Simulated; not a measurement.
# Charge state +1 of Cl_i (8-fold void) in NaCl (Fm-3m)

Aim: the structure, spin and electronic states of Cl_i (8-fold void) in NaCl (Fm-3m) with charge +1. The model is a cell of 54 host atoms with 1 Cl put in.

Program: an electronic-structure code. Level of theory: plane-wave PAW DFT, PBEsol and r2SCAN; relaxation and single points of a defect supercell at fixed charge in a uniform background. Results are calculated unless marked as measured.

## Step 1: The structure

The cell holds 55 atoms: 27 Na and 28 Cl. Its edges and angles: a = 11.883 Å, b = 11.883 Å, c = 11.883 Å, α = 60.0°, β = 60.0°, γ = 60.0°. It derives from NaCl (space group Fm-3m). Nearest the centre at fractional (0.250, 0.250, 0.917): Cl55 at 0.00 Å, Na25 at 2.43 Å, Cl2 at 2.43 Å, Na19 at 2.43 Å, Na7 at 2.43 Å, Cl12 at 2.43 Å, Cl24 at 2.43 Å, Na29 at 2.43 Å. The cell carries charge +1.

Coordinates:

```xyz
55
Lattice="0.0000 8.4029 8.4029 8.4029 0.0000 8.4029 8.4029 8.4029 0.0000" Properties=species:S:1:pos:R:3 pbc="T T T"
Na    0.0000    0.0000    0.0000
Cl    2.8010    2.8010    2.8010
Na    2.8010    2.8010    0.0000
Cl    5.6019    5.6019    2.8010
Na    5.6019    5.6019    0.0000
Cl    8.4029    8.4029    2.8010
Na    2.8010    0.0000    2.8010
Cl    5.6019    2.8010    5.6019
Na    5.6019    2.8010    2.8010
Cl    8.4029    5.6019    5.6019
Na    8.4029    5.6019    2.8010
Cl   11.2038    8.4029    5.6019
Na    5.6019    0.0000    5.6019
Cl    8.4029    2.8010    8.4029
Na    8.4029    2.8010    5.6019
Cl   11.2038    5.6019    8.4029
Na   11.2038    5.6019    5.6019
Cl   14.0048    8.4029    8.4029
Na    0.0000    2.8010    2.8010
Cl    2.8010    5.6019    5.6019
Na    2.8010    5.6019    2.8010
Cl    5.6019    8.4029    5.6019
Na    5.6019    8.4029    2.8010
Cl    8.4029   11.2038    5.6019
Na    2.8010    2.8010    5.6019
Cl    5.6019    5.6019    8.4029
Na    5.6019    5.6019    5.6019
Cl    8.4029    8.4029    8.4029
Na    8.4029    8.4029    5.6019
Cl   11.2038   11.2038    8.4029
Na    5.6019    2.8010    8.4029
Cl    8.4029    5.6019   11.2038
Na    8.4029    5.6019    8.4029
Cl   11.2038    8.4029   11.2038
Na   11.2038    8.4029    8.4029
Cl   14.0048   11.2038   11.2038
Na    0.0000    5.6019    5.6019
Cl    2.8010    8.4029    8.4029
Na    2.8010    8.4029    5.6019
Cl    5.6019   11.2038    8.4029
Na    5.6019   11.2038    5.6019
Cl    8.4029   14.0048    8.4029
Na    2.8010    5.6019    8.4029
Cl    5.6019    8.4029   11.2038
Na    5.6019    8.4029    8.4029
Cl    8.4029   11.2038   11.2038
Na    8.4029   11.2038    8.4029
Cl   11.2038   14.0048   11.2038
Na    5.6019    5.6019   11.2038
Cl    8.4029    8.4029   14.0048
Na    8.4029    8.4029   11.2038
Cl   11.2038   11.2038   14.0048
Na   11.2038   11.2038   11.2038
Cl   14.0048   14.0048   14.0048
Cl    9.8034    9.8034    4.2014
```

Screening for the image-charge correction: ε∞ = 2.56, ε0 = 6.02, from a response run on this crystal (DFPT, PBEsol) at that run's own cell.

The cell's shortest repeat is 11.9 Å.

The total moment is held at 2 μB.

## Step 2: Relaxing the atoms, PBEsol

Random displacements of about 0.05 Å break the site symmetry at the start, so that the relaxation can reach a distorted minimum if there is one. Forces are taken at one point at (¼, ¼, ¼). The cell holds 1 electron fewer than the neutral one, with a uniform background that keeps it neutral on the whole. The moment is locked at 2 μB to get this spin state; other moments, where tried, are runs of their own.

qp1_M2.relax/input.yaml

```yaml
crystal:
  lattice:
    - [0.0, 2.80096063, 2.80096063]
    - [2.80096063, 0.0, 2.80096063]
    - [2.80096063, 2.80096063, 0.0]
  atoms:
    - { symbol: Na, position: [0.0, 0.0, 0.0] }
    - { symbol: Cl, position: [0.5, 0.5, 0.5] }
  supercell: [3, 3, 3]
  defects: [{ interstitial: { symbol: Cl, position: [0.25, 0.25, 0.916667] } }]
total_charge: 1
basis:
  ecutwfc: 420
  xc_grid: 2
hamiltonian:
  xc: pbesol
  pseudopotentials: { kind: paw, paw: { folder: soft_1 }, xc_functional: pbe }
kpoints:
  mp_grid: { grid: [1, 1, 1], shift: [0.25, 0.25, 0.25] }
magnetization:
  spin_polarized: true
  initial_magnetization: 2
  spin_locking: { lock_magnetization: hard }
scf:
  occupations: { method: fixed }
  max_iter: 100
output:
  forces: true
  charged_corrections: { epsilon: 2.56, static_epsilon: 6.02 }
relax:
  f_tol: 0.02
  max_steps: 80
  random_displacement: { amplitude: 0.05, seed: 4925 }
checkpoint:
  write: "../qp1_M2.relax.run"
  compress: false
  write_wavefunctions: true
  write_every: 100000
```

The run is started by

```sh
dft run input.yaml --threads 4 --pin off --max-ram 7536MiB --backend cpu --events-out ev --progress --plain --runs-dir out
```

Numbers of over 12 decimals in the logs are rounded to 6 here.

The log of the run:

```text
[... repeated set-up lines and file paths are left out, and long positions are rounded to six places ...]
Engine: dft, x86_64-unknown-linux-gnu
Pseudopotentials: kind: paw
Pseudopotential: Na, paw, valence charge 9, recommended cutoff 420 eV (normal), soft_1/Na.paw
Pseudopotential: Cl, paw, valence charge 7, recommended cutoff 420 eV (normal), soft_1/Cl.paw
Functional definition: PBEsol
  exchange = pbesol_x
  correlation = pbesol_c
Crystal: 55 atoms, lattice volume = 1186.628 Å³
Basis set: ecut = 420 eV, 23289 PW (Γ), exchange–correlation on 160×160×160 points (8 copies of the dense FFT grid, shifted against one another)
Bands: 275, of which v1, the nominal top of the filled ones, is band 219 counted from 1 (218 counted from 0)
Symmetry: 1 space group operations
k-points: 1
Non-local potential: Na, projectors of the file, l = 0: 3, l = 1: 2, l = 2: 1
Non-local potential: Cl, projectors of the file, l = 0: 2, l = 1: 2, l = 2: 1
PAW form: soft (Blöchl's): semilocal exchange-correlation on the pseudo side does not see the compensation charge
PAW frozen core: Na, regenerated for the run's functional, and the local potential with it (the file was generated under x = pbe(κ = 0.804, μ = 0.219515), c = pbe(β = 0.066725))
PAW frozen core: Cl, regenerated for the run's functional, and the local potential with it (the file was generated under x = pbe(κ = 0.804, μ = 0.219515), c = pbe(β = 0.066725))
PAW one-centre angular grid: Na, 110 points (default); XC on 64 Gauss nodes
PAW one-centre angular grid: Cl, 110 points (default); XC on 64 Gauss nodes
Initial density: superposition of atomic densities (chi_scale 0.1, normalization cell, long waves kept (reshape's long-wave potential 0.26 eV rms))
Starting moments: Σ|m| = 2 μB on 55 of 55 sites
Initial wavefunctions: pseudopotential atomic-orbital guess
Functional: x = pbesol(κ = 0.804, μ = 0.123457), c = pbesol(β = 0.046)
SCF iter   1: F=—  HF=-69678.984839 eV  |F-HF|=—  |Δ(HF+E_count)|=         —  Δρ=4.33e-2 (↑3.70e-2 ↓4.33e-2)  dr2=7.21e1  dr2_m=4.42e-1  M=2.000 μB ∫|m|=2.075 μB  β_m=0.30  ethr=3.10e-3  ⟨swp⟩=5.0  Hψ=1526  notcnv=0  defer=106
preconditioner: auto → Resta (q_TF=auto, 2.311 Å⁻¹)  ε∞=3.6  [insulator: Δε(μ)=0.044 eV  Ē_g=8.606 eV  n_scr=258 (ndim 8)  ℏωp=14.0 eV  f_vac=0.000  ε∞_Penn≈3.6]
spin=Collinear: Resta preconditioning applied to the charge; magnetization (m = ρ↑ − ρ↓) channel mixes plain (no charge-response kernel on spin).
SCF iter   2: F=—  HF=-69658.725232 eV  |F-HF|=—  |Δ(HF+E_count)|=    2.03e1  Δρ=2.65e-2 (↑2.16e-2 ↓2.65e-2)  dr2=2.90e1  dr2_m=2.96e-1  M=2.000 μB ∫|m|=2.070 μB  β_m=0.52  ethr=3.10e-3  ⟨swp⟩=3.0  Hψ=982  notcnv=0  defer=108
SCF iter   3: F=—  HF=-69646.954390 eV  |F-HF|=—  |Δ(HF+E_count)|=    1.18e1  Δρ=1.30e-2 (↑5.38e-3 ↓1.30e-2)  dr2=5.02e0  dr2_m=3.31e-1  M=2.000 μB ∫|m|=2.051 μB  β_m=0.51  ethr=3.10e-3  ⟨swp⟩=3.0  Hψ=992  notcnv=0  defer=107
SCF iter   4: F=—  HF=-69645.920179 eV  |F-HF|=—  |Δ(HF+E_count)|=    1.03e0  Δρ=7.87e-3 (↑3.60e-3 ↓7.87e-3)  dr2=1.50e0  dr2_m=1.36e-1  M=2.000 μB ∫|m|=2.039 μB  β_m=0.75  ethr=1.15e-3  ⟨swp⟩=3.0  Hψ=814  notcnv=0  defer=108
SCF iter   5: F=—  HF=-69645.736148 eV  |F-HF|=—  |Δ(HF+E_count)|=   1.84e-1  Δρ=8.95e-3 (↑1.09e-3 ↓8.95e-3)  dr2=1.32e0  dr2_m=2.00e-1  M=2.000 μB ∫|m|=2.041 μB  β_m=0.67  ethr=3.43e-4  ⟨swp⟩=3.0  Hψ=939  notcnv=0  defer=108
SCF iter   6: F=—  HF=-69645.628246 eV  |F-HF|=—  |Δ(HF+E_count)|=   1.08e-1  Δρ=6.86e-3 (↑5.47e-4 ↓6.86e-3)  dr2=6.85e-1  dr2_m=1.23e-1  M=2.000 μB ∫|m|=2.039 μB  β_m=0.71  ethr=3.02e-4  ⟨swp⟩=2.5  Hψ=706  notcnv=0  defer=108
SCF iter   7: F=—  HF=-69645.625492 eV  |F-HF|=—  |Δ(HF+E_count)|=   2.75e-3  Δρ=4.18e-3 (↑2.83e-4 ↓4.18e-3)  dr2=3.10e-1  dr2_m=4.68e-2  M=2.000 μB ∫|m|=2.040 μB  β_m=0.58  ethr=1.56e-4  ⟨swp⟩=2.0  Hψ=566  notcnv=0  defer=108
SCF iter   8: F=—  HF=-69645.612883 eV  |F-HF|=—  |Δ(HF+E_count)|=   1.26e-2  Δρ=3.53e-3 (↑1.94e-4 ↓3.53e-3)  dr2=2.08e-1  dr2_m=3.38e-2  M=2.000 μB ∫|m|=2.038 μB  β_m=0.79  ethr=7.09e-5  ⟨swp⟩=1.0  Hψ=516  notcnv=0  defer=107
SCF iter   9: F=—  HF=-69645.617578 eV  |F-HF|=—  |Δ(HF+E_count)|=   4.69e-3  Δρ=5.16e-3 (↑1.11e-4 ↓5.16e-3)  dr2=4.46e-1  dr2_m=7.21e-2  M=2.000 μB ∫|m|=2.038 μB  β_m=0.72  ethr=4.75e-5  ⟨swp⟩=2.0  Hψ=566  notcnv=0  defer=107
SCF iter  10: F=—  HF=-69645.614356 eV  |F-HF|=—  |Δ(HF+E_count)|=   3.22e-3  Δρ=4.61e-3 (↑9.30e-5 ↓4.61e-3)  dr2=3.22e-1  dr2_m=5.74e-2  M=2.000 μB ∫|m|=2.038 μB  β_m=0.45  ethr=4.75e-5  ⟨swp⟩=2.0  Hψ=563  notcnv=0  defer=107
SCF iter  11: F=—  HF=-69645.612257 eV  |F-HF|=—  |Δ(HF+E_count)|=   2.10e-3  Δρ=4.19e-3 (↑6.27e-5 ↓4.19e-3)  dr2=2.76e-1  dr2_m=4.75e-2  M=2.000 μB ∫|m|=2.036 μB  β_m=0.73  ethr=4.75e-5  ⟨swp⟩=1.0  Hψ=450  notcnv=0  defer=107
SCF iter  12: F=—  HF=-69645.609714 eV  |F-HF|=—  |Δ(HF+E_count)|=   2.54e-3  Δρ=3.51e-3 (↑3.18e-5 ↓3.51e-3)  dr2=2.03e-1  dr2_m=3.35e-2  M=2.000 μB ∫|m|=2.032 μB  β_m=0.74  ethr=4.75e-5  ⟨swp⟩=1.0  Hψ=450  notcnv=0  defer=106
SCF iter  13: F=—  HF=-69645.608765 eV  |F-HF|=—  |Δ(HF+E_count)|=   9.50e-4  Δρ=1.33e-3 (↑2.22e-5 ↓1.33e-3)  dr2=2.31e-2  dr2_m=4.80e-3  M=2.000 μB ∫|m|=2.031 μB  β_m=0.37  ethr=4.63e-5  ⟨swp⟩=1.0  Hψ=450  notcnv=0  defer=103
SCF iter  14: F=—  HF=-69645.608574 eV  |F-HF|=—  |Δ(HF+E_count)|=   1.90e-4  Δρ=7.46e-4 (↑1.84e-5 ↓7.46e-4)  dr2=7.08e-3  dr2_m=1.50e-3  M=2.000 μB ∫|m|=2.029 μB  β_m=0.69  ethr=5.28e-6  ⟨swp⟩=1.0  Hψ=450  notcnv=0  defer=106
SCF iter  15: F=—  HF=-69645.610784 eV  |F-HF|=—  |Δ(HF+E_count)|=   2.21e-3  Δρ=3.70e-3 (↑4.27e-5 ↓3.70e-3)  dr2=2.08e-1  dr2_m=3.69e-2  M=2.000 μB ∫|m|=2.033 μB  β_m=0.49  ethr=1.62e-6  ⟨swp⟩=1.0  Hψ=550  notcnv=0  defer=106  recentre
SCF iter  16: F=—  HF=-69645.609392 eV  |F-HF|=—  |Δ(HF+E_count)|=   1.39e-3  Δρ=5.74e-4 (↑1.06e-5 ↓5.74e-4)  dr2=4.64e-3  dr2_m=8.82e-4  M=2.000 μB ∫|m|=2.028 μB  β_m=0.33  ethr=1.62e-6  ⟨swp⟩=1.5  Hψ=451  notcnv=0  defer=106
SCF iter  17: F=—  HF=-69645.609348 eV  |F-HF|=—  |Δ(HF+E_count)|=   4.47e-5  Δρ=1.54e-4 (↑1.37e-5 ↓1.54e-4)  dr2=3.61e-4  dr2_m=6.44e-5  M=2.000 μB ∫|m|=2.027 μB  β_m=0.32  ethr=1.06e-6  ⟨swp⟩=1.0  Hψ=450  notcnv=0  defer=106
SCF iter  18: F=—  HF=-69645.609346 eV  |F-HF|=—  |Δ(HF+E_count)|=   1.86e-6  Δρ=3.48e-4 (↑5.89e-6 ↓3.48e-4)  dr2=2.00e-3  dr2_m=3.32e-4  M=2.000 μB ∫|m|=2.027 μB  β_m=0.32  ethr=8.24e-8  ⟨swp⟩=2.0  Hψ=638  notcnv=0  defer=106
SCF iter  19: F=—  HF=-69645.609349 eV  |F-HF|=—  |Δ(HF+E_count)|=   3.06e-6  Δρ=4.17e-4 (↑4.58e-6 ↓4.17e-4)  dr2=2.86e-3  dr2_m=4.77e-4  M=2.000 μB ∫|m|=2.027 μB  β_m=0.23  ethr=8.24e-8  ⟨swp⟩=1.0  Hψ=450  notcnv=0  defer=106
[...]
relax step   1: F+E_penalty+E_count = -69645.60933949 eV  Δ(F+E_penalty+E_count) = +0.000e0 eV  max|allowed force component| = 1.481e0 eV/Å  Δτ_max = 0.0000 Å  (26 SCF iters, dr2 threshold 1.00e-5 eV, accepted)
[... the SCF cycles and remarks between the steps are left out from here to the last step ...]
relax step   2: F+E_penalty+E_count = -69647.35721686 eV  Δ(F+E_penalty+E_count) = -1.748e0 eV  max|allowed force component| = 6.370e-1 eV/Å  Δτ_max = 0.1908 Å  (17 SCF iters, dr2 threshold 1.00e-4 eV, accepted)
relax step   3: F+E_penalty+E_count = -69647.89226428 eV  Δ(F+E_penalty+E_count) = -5.350e-1 eV  max|allowed force component| = 4.205e-1 eV/Å  Δτ_max = 0.1968 Å  (14 SCF iters, dr2 threshold 2.54e-5 eV, accepted)
relax step   4: F+E_penalty+E_count = -69648.03392148 eV  Δ(F+E_penalty+E_count) = -1.417e-1 eV  max|allowed force component| = 2.596e-1 eV/Å  Δτ_max = 0.2000 Å  (8 SCF iters, dr2 threshold 3.27e-5 eV, accepted)
relax step   5: F+E_penalty+E_count = -69648.09587441 eV  Δ(F+E_penalty+E_count) = -6.195e-2 eV  max|allowed force component| = 1.606e-1 eV/Å  Δτ_max = 0.1950 Å  (7 SCF iters, dr2 threshold 2.57e-5 eV, accepted)
relax step   6: F+E_penalty+E_count = -69648.13702749 eV  Δ(F+E_penalty+E_count) = -4.115e-2 eV  max|allowed force component| = 1.613e-1 eV/Å  Δτ_max = 0.1000 Å  (7 SCF iters, dr2 threshold 9.83e-6 eV, accepted)
relax step   7: F+E_penalty+E_count = -69648.18661090 eV  Δ(F+E_penalty+E_count) = -4.958e-2 eV  max|allowed force component| = 1.825e-1 eV/Å  Δτ_max = 0.1961 Å  (7 SCF iters, dr2 threshold 9.96e-6 eV, accepted)
relax step   8: F+E_penalty+E_count = -69648.21116059 eV  Δ(F+E_penalty+E_count) = -2.455e-2 eV  max|allowed force component| = 1.426e-1 eV/Å  Δτ_max = 0.0839 Å  (7 SCF iters, dr2 threshold 3.33e-5 eV, accepted)
relax step   9: F+E_penalty+E_count = -69648.22765456 eV  Δ(F+E_penalty+E_count) = -1.649e-2 eV  max|allowed force component| = 6.285e-2 eV/Å  Δτ_max = 0.1129 Å  (7 SCF iters, dr2 threshold 1.24e-5 eV, accepted)
relax step  10: F+E_penalty+E_count = -69648.22959072 eV  Δ(F+E_penalty+E_count) = -1.936e-3 eV  max|allowed force component| = 1.150e-2 eV/Å  Δτ_max = 0.0291 Å  (7 SCF iters, dr2 threshold 7.68e-7 eV, accepted)
iter 1 solved again at ethr=1.11e-11 eV; its pass at ethr=3.10e-3 eV (dr2=4.87e-8 eV) is discarded
SCF iter   1: F=—  HF=-69648.229591 eV  |F-HF|=—  |Δ(HF+E_count)|=         —  Δρ=1.07e-6 (↑8.21e-7 ↓1.07e-6)  dr2=4.87e-8  dr2_m=4.61e-9  M=2.000 μB ∫|m|=2.062 μB  β_m=0.30  ethr=1.11e-11  ⟨swp⟩=1.0  Hψ=1342  notcnv=0  defer=99
iter 2 did not close the SCF: its close was put off for a magnetic moment that had not settled (scf_convergence_deferred on its scf_iter line)
SCF iter   2: F=-69648.229591 eV  HF=-69648.229591 eV  |F-HF|=4.23e-9  |Δ(HF+E_count)|=   3.13e-9  Δρ=5.64e-7 (↑5.64e-7 ↓4.87e-7)  dr2=7.06e-9  dr2_m=1.97e-9  M=2.000 μB ∫|m|=2.062 μB  β_m=0.39  ethr=1.11e-11  ⟨swp⟩=3.5  Hψ=1219  notcnv=0
SCF iter   3: F=-69648.229591 eV  HF=-69648.229591 eV  |F-HF|=2.50e-9  |Δ(HF+E_count)|=   4.09e-9  Δρ=3.15e-7 (↑3.15e-7 ↓2.76e-7)  dr2=1.83e-9  dr2_m=6.40e-10  M=2.000 μB ∫|m|=2.062 μB  ethr=1.61e-12  ⟨swp⟩=1.0  Hψ=1229  notcnv=0
SCF 11 converged in 3 iterations: F = -69648.229591 eV  dr2 = 1.83e-9
relax step  11: F+E_penalty+E_count = -69648.22959075 eV  Δ(F+E_penalty+E_count) = -2.934e-8 eV  max|allowed force component| = 1.149e-2 eV/Å  Δτ_max = 0.0000 Å  (3 SCF iters, accepted)
NSCF: frozen V_eff on 1 k-points
the band table was solved once a step of the walk had ended and its energy, with any forces and stress, was formed, with the checks that follow a solve (2673 applications of the Hamiltonian). They found nothing against the state; [...]
SCF converged after 3 iterations
Magnetization: 2.0000 μB (220.0000 up, 218.0000 down)
Absolute magnetization: 2.0622 μB (∫|ρ↑−ρ↓|, with the PAW one-centre terms)
Spin contamination: 0.0028 ħ² per cell (⟨S²⟩ above its minimum at these occupations)
Per-site moments (μB) at R_I (Å): [(0.0020608, 1.111521), (0.000556617, 1.138330), (6.172330100071061e-5, 1.138330), [... 52 left out ...]
Free energy (F): -69648.229591 eV
Harris-Foulkes:  -69648.229591 eV  (|F-HF|=2.50e-9)
Internal energy: -69648.229591 eV  (E = F + TS)
E sigma→0 (E₀):  -69648.229591 eV
Fermi energy:    1.592771 (↑ 1.592771, ↓ 1.326146) eV
--- Per-component energies (eV) ---
  E_band       = -6226.068650
  E_kinetic    = 7351.218233
  E_local      = -45098.616578  (includes V_loc(G=0)·N_el)
  E_nonlocal   = 8412.780897
  E_hartree    = 15185.334145
  E_xc         = -3974.117522
  E_vxc        = -4536.707043  (∫ρ·V_xc dr)
  E_paw        = -25620.455224  (= ΣΔE_a)
  E_vpaw       = -2725.416268  (= ΣTr[D̂ρ^β])
  E_aug_tail   = 0.003771  (compensation charges beyond the density's cutoff)
  E_ewald      = -25908.050147
  E_core_change = 3.672835  (= ΣΔE_core)
  E_smearing   = -0.000000  (= −TS)
  E_closure    = 0.000000  (closes the sum)
  E_deformation_potential = 10.395919  (in the stress; not in F)
  Σ components = -69648.229591   (vs F -69648.229591, Δ=0.00e0)
--- Forces (eV/Å), atoms counted from 1 ---
  atom   1  Na     0.00490572     0.00159236    -0.01149162
  atom   2  Cl    -0.00271555    -0.00177120     0.00027899
  [... 3 atoms left out ...]
  atom   6  Cl    -0.00152240     0.00386944    -0.00766177
  atom   7  Na     0.00560247     0.00155741    -0.00092882
  [... 4 atoms left out ...]
  atom  12  Cl     0.00504022     0.00603039     0.00190518
  [... 6 atoms left out ...]
  atom  19  Na     0.00323263     0.00463031     0.00034253
  atom  20  Cl    -0.00028446    -0.00182511    -0.00003667
  [... 3 atoms left out ...]
  atom  24  Cl     0.00710656    -0.00317273    -0.00468691
  atom  25  Na     0.00042839     0.00182445    -0.00069929
  [... 3 atoms left out ...]
  atom  29  Na    -0.00167054    -0.00412819     0.00961702
  [... 25 atoms left out ...]
  atom  55  Cl    -0.00634450    -0.00387999    -0.00471283
  max |Σ_I F_I| component: 4.15e-5 eV/Å
--- Charged-cell corrections in eV (Makov–Payne, q = +1.000 e, ε = 6.020) ---
  F (periodic)     = -69648.229591  (uncorrected; the corrections below are reported, never added to it)
  E_corr1          = +0.326282  (monopole, q²α_M/2εL)
  F Makov-Payne    = -69647.903309  (F + E_corr1; no measured alignment; for a localised charge, not one spread in a band: unchecked)
  no potential alignment in this run, which stands beside a crystal: run the host's input off dft write-host-input, and read the two finished runs by dft place-levels (neither reads a slab, a wire or a sheet, whose cell leaves a vacuum)
--- Band table (eV) ---
  k-point 0 ↑: bands = ["-47.4416", "-47.4258", "-47.4216", "-47.4145", [... 267 left out ...] "11.2026", "11.2068", "11.2962", "11.3087"]
  k-point 0 ↓: bands = ["-47.4413", "-47.4258", "-47.4215", "-47.4151", [... 267 left out ...] "11.2104", "11.2167", "11.3037", "11.3162"]
--- Relaxed structure (11 steps of the walk, 11 accepted, 0 SCFs on fresh bases) ---
  F+E_penalty+E_count = -69648.22959075 eV   max|allowed force component| = 1.149e-2 eV/Å
  atoms:
    - { symbol: Na, position: [-0.009468, -0.009361, 0.013500] }
    - { symbol: Cl, position: [0.161776, 0.161982, 0.180610] }
    [... 3 atoms left out ...]
    - { symbol: Cl, position: [0.151306, 0.152052, 0.832200] }
    - { symbol: Na, position: [-0.014474, 0.334239, 0.015213] }
    [... 4 atoms left out ...]
    - { symbol: Cl, position: [0.143681, 0.536810, 0.832882] }
    [... 6 atoms left out ...]
    - { symbol: Na, position: [0.334067, -0.014418, 0.015383] }
    - { symbol: Cl, position: [0.500891, 0.163234, 0.169263] }
    [... 3 atoms left out ...]
    - { symbol: Cl, position: [0.537362, 0.143719, 0.832812] }
    - { symbol: Na, position: [0.331651, 0.332010, 0.016948] }
    [... 3 atoms left out ...]
    - { symbol: Na, position: [0.359531, 0.359842, 0.584714] }
    [... 25 atoms left out ...]
    - { symbol: Cl, position: [0.275381, 0.274860, 0.845547] }
```

Wall time 2.3 min (4 threads of Intel Xeon 6975P-C (Granite Rapids), shared host); peak memory 3.5 GiB; 9 min of CPU time.

The steps of the relaxation:

```csv
step,energy less that of the first step (eV),largest force component (eV/Å)
1,0.0000,1.4815
2,-1.7479,0.6370
3,-2.2829,0.4205
4,-2.4246,0.2596
5,-2.4865,0.1606
6,-2.5277,0.1613
7,-2.5773,0.1825
8,-2.6018,0.1426
9,-2.6183,0.0629
10,-2.6203,0.0115
11,-2.6203,0.0115
```

The atoms that moved most (Å, from the sites as typed, ahead of the random displacement, the mean shift of all atoms taken out):

| atom | dx | dy | dz | length |
| --- | --- | --- | --- | --- |
| Na29 | -0.467 | -0.467 | 0.444 | 0.796 |
| Cl55 | -0.390 | -0.383 | 0.424 | 0.692 |
| Cl24 | -0.198 | 0.311 | 0.123 | 0.388 |
| Cl12 | 0.305 | -0.196 | 0.118 | 0.381 |
| Cl6 | -0.133 | -0.138 | -0.250 | 0.315 |
| Na25 | 0.130 | 0.129 | -0.024 | 0.185 |
| Na37 | 0.030 | 0.180 | -0.020 | 0.183 |
| Na13 | 0.177 | 0.030 | -0.019 | 0.181 |

The largest force component ends at 0.0115 eV/Å, within the tolerance of 0.02 eV/Å. The energy fell by 2.62 eV, counted from the randomly displaced start.

Neighbours of Cl55 at the end:

```csv
atom,distance (Å)
Na29,2.531
Cl6,2.636
Cl24,2.656
Cl12,2.657
Na25,2.873
Na19,2.907
Na7,2.911
Cl2,3.251
```

(Part 1 of 2 ends here.)

[Logs are printed without paths, hosts, clocks, repeated set-up lines and the standing remarks that a program may print on its own settings, such as how far it seeks lower states.]

[Hosts, paths, dates, database ids (printed as entryN), source tags and the programs' standing remarks are cut or masked in the printed files.]

[A defect's name tells the site on which it was built; relaxed atoms can leave that site.]

[For some hosts the program warned that the k-mesh of the response run may be too coarse for force constants and the static dielectric constant; such warnings are not shown here.]
